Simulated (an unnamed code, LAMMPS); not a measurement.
**What do other settings change for aqueous Cd2+ and Cl-, 2.5 mol of salt per kg of water at 300 K (141 atoms)?**

Density of this cell: 1.38 g/cm³. The cell holds 141 atoms: 45 O, 90 H, 2 Cd and 4 Cl. Cell: a = 11.231 Å, b = 11.231 Å, c = 11.231 Å, α = 90.0°, β = 90.0°, γ = 90.0°. 45 H2O, 2 Cd2+, 4 Cl- placed at random, at 1.38 g/cm³; overlaps pushed apart, then 10 ps at 420 K with divalent ions of Li, Roberts, Chakravorty and Merz (J. Chem. Theory Comput. 9, 2733 (2013)); Joung-Cheatham ions (J. Phys. Chem. B 112, 9020 (2008)); SPC/E water (Berendsen, Grigera and Straatsma, J. Phys. Chem. 91, 6269 (1987)). Snapshot after 20 ps at 300 K and fixed volume.

Geometry: as built.

Reference run: Kohn-Sham DFT, PBE+D3(BJ), PAW (set soft_2), plane waves (unnamed code), cutoff 420 eV, Γ point, fermi-dirac smearing of 0.025 eV.

| Quantity | Value |
| --- | --- |
| r.m.s. force component | 0.6093 eV/Å |
| pressure | -0.5107 GPa |
| gap (highest filled to lowest empty level) | 3.938 eV |
| SCF cycles | 9 |
| time | 10 s on 8 threads of Intel Xeon Platinum 8375C at 2.90GHz (Ice Lake), shared host |

Q: Estimate how much each variant changes the results, and its time and memory.
- functional revPBE+D3(BJ)
- support functions high
- rPW86 exchange with PBE correlation+rVV10
- k-mesh 2×2×2
- cutoff 300 eV
- functional RPBE+D3(BJ)
- functional PBEsol+D3(BJ)
- cutoff 500 eV
- basis.ecutwfc = "300 eV"

Differences are against the plane-wave reference (Kohn-Sham DFT, PBE+D3(BJ), PAW (set soft_2), plane waves), whose r.m.s. force component is 0.609 eV/Å. Energies are set beside the reference only for runs with its functional, potentials and electron count. The program adds a Pulay correction for the finite basis to its stress, so pressure follows the cutoff otherwise than in a code without one. Times are for 8 threads of Intel Xeon Platinum 8375C at 2.90GHz (Ice Lake), shared host. The reference's time includes ELF and grids, which some other runs skip.

```tsv
run	Δ force, r.m.s. (meV/Å)	share of r.m.s. force (%)	Δ energy (meV/atom)	Δ pressure (GPa)	Δ gap (eV)	cycles	time	host memory (GiB)
reference	-	-	-	-	-	9	10 s	1.9
functional revPBE+D3(BJ)	57.2	9.39	-	0.294	0.246	9	7.9 s	1.9
support functions high	12.2	2.00	-5.80	-0.0796	0.0011	18	3.5 min	8.5
rPW86 exchange with PBE correlation+rVV10	50.9	8.36	-	0.369	-0.333	9	15 s	2.4
k-mesh 2×2×2	1.34	0.221	-0.224	-0.0054	-0.004	9	62 s	13
cutoff 300 eV	17.8	2.91	166	-0.144	-0.0213	10	5.6 s	1.3
functional RPBE+D3(BJ)	66.0	10.8	-	0.151	0.207	9	7.5 s	1.9
functional PBEsol+D3(BJ)	118	19.4	-	-0.640	-0.0561	9	7.3 s	1.9
cutoff 500 eV	5.87	0.964	-3.81	-0.0368	0.0011	9	8.9 s	2.4
basis.ecutwfc = "300 eV"	17.8	2.91	166	-0.144	-0.0213	10	5.3 s	1.3
```

Among the changes of functional, dispersion, potentials or spin set against this reference, functional PBEsol+D3(BJ) moves the forces most, by 118 meV/Å r.m.s. (19 %). Among numerical settings the force difference runs from 1.3 meV/Å (k-mesh 2×2×2) to 18 meV/Å (cutoff 300 eV). At 141 atoms the run with support functions high takes roughly 21 times the time of plane waves (whose run also made extra analyses, so the like-for-like ratio is larger), in 18 SCF cycles against 9. In energy the support functions at preset levels lie below plane waves at 420 eV. Their grid holds more waves than that cutoff, so part of the difference is likely the reference's own basis error. 

[Logs are printed without paths, hosts, clocks, repeated set-up lines and the standing remarks that a program may print on its own settings, such as how far it seeks lower states.]

[Hosts, paths, dates, database ids (printed as entryN), source tags and the programs' standing remarks are cut or masked in the printed files.]
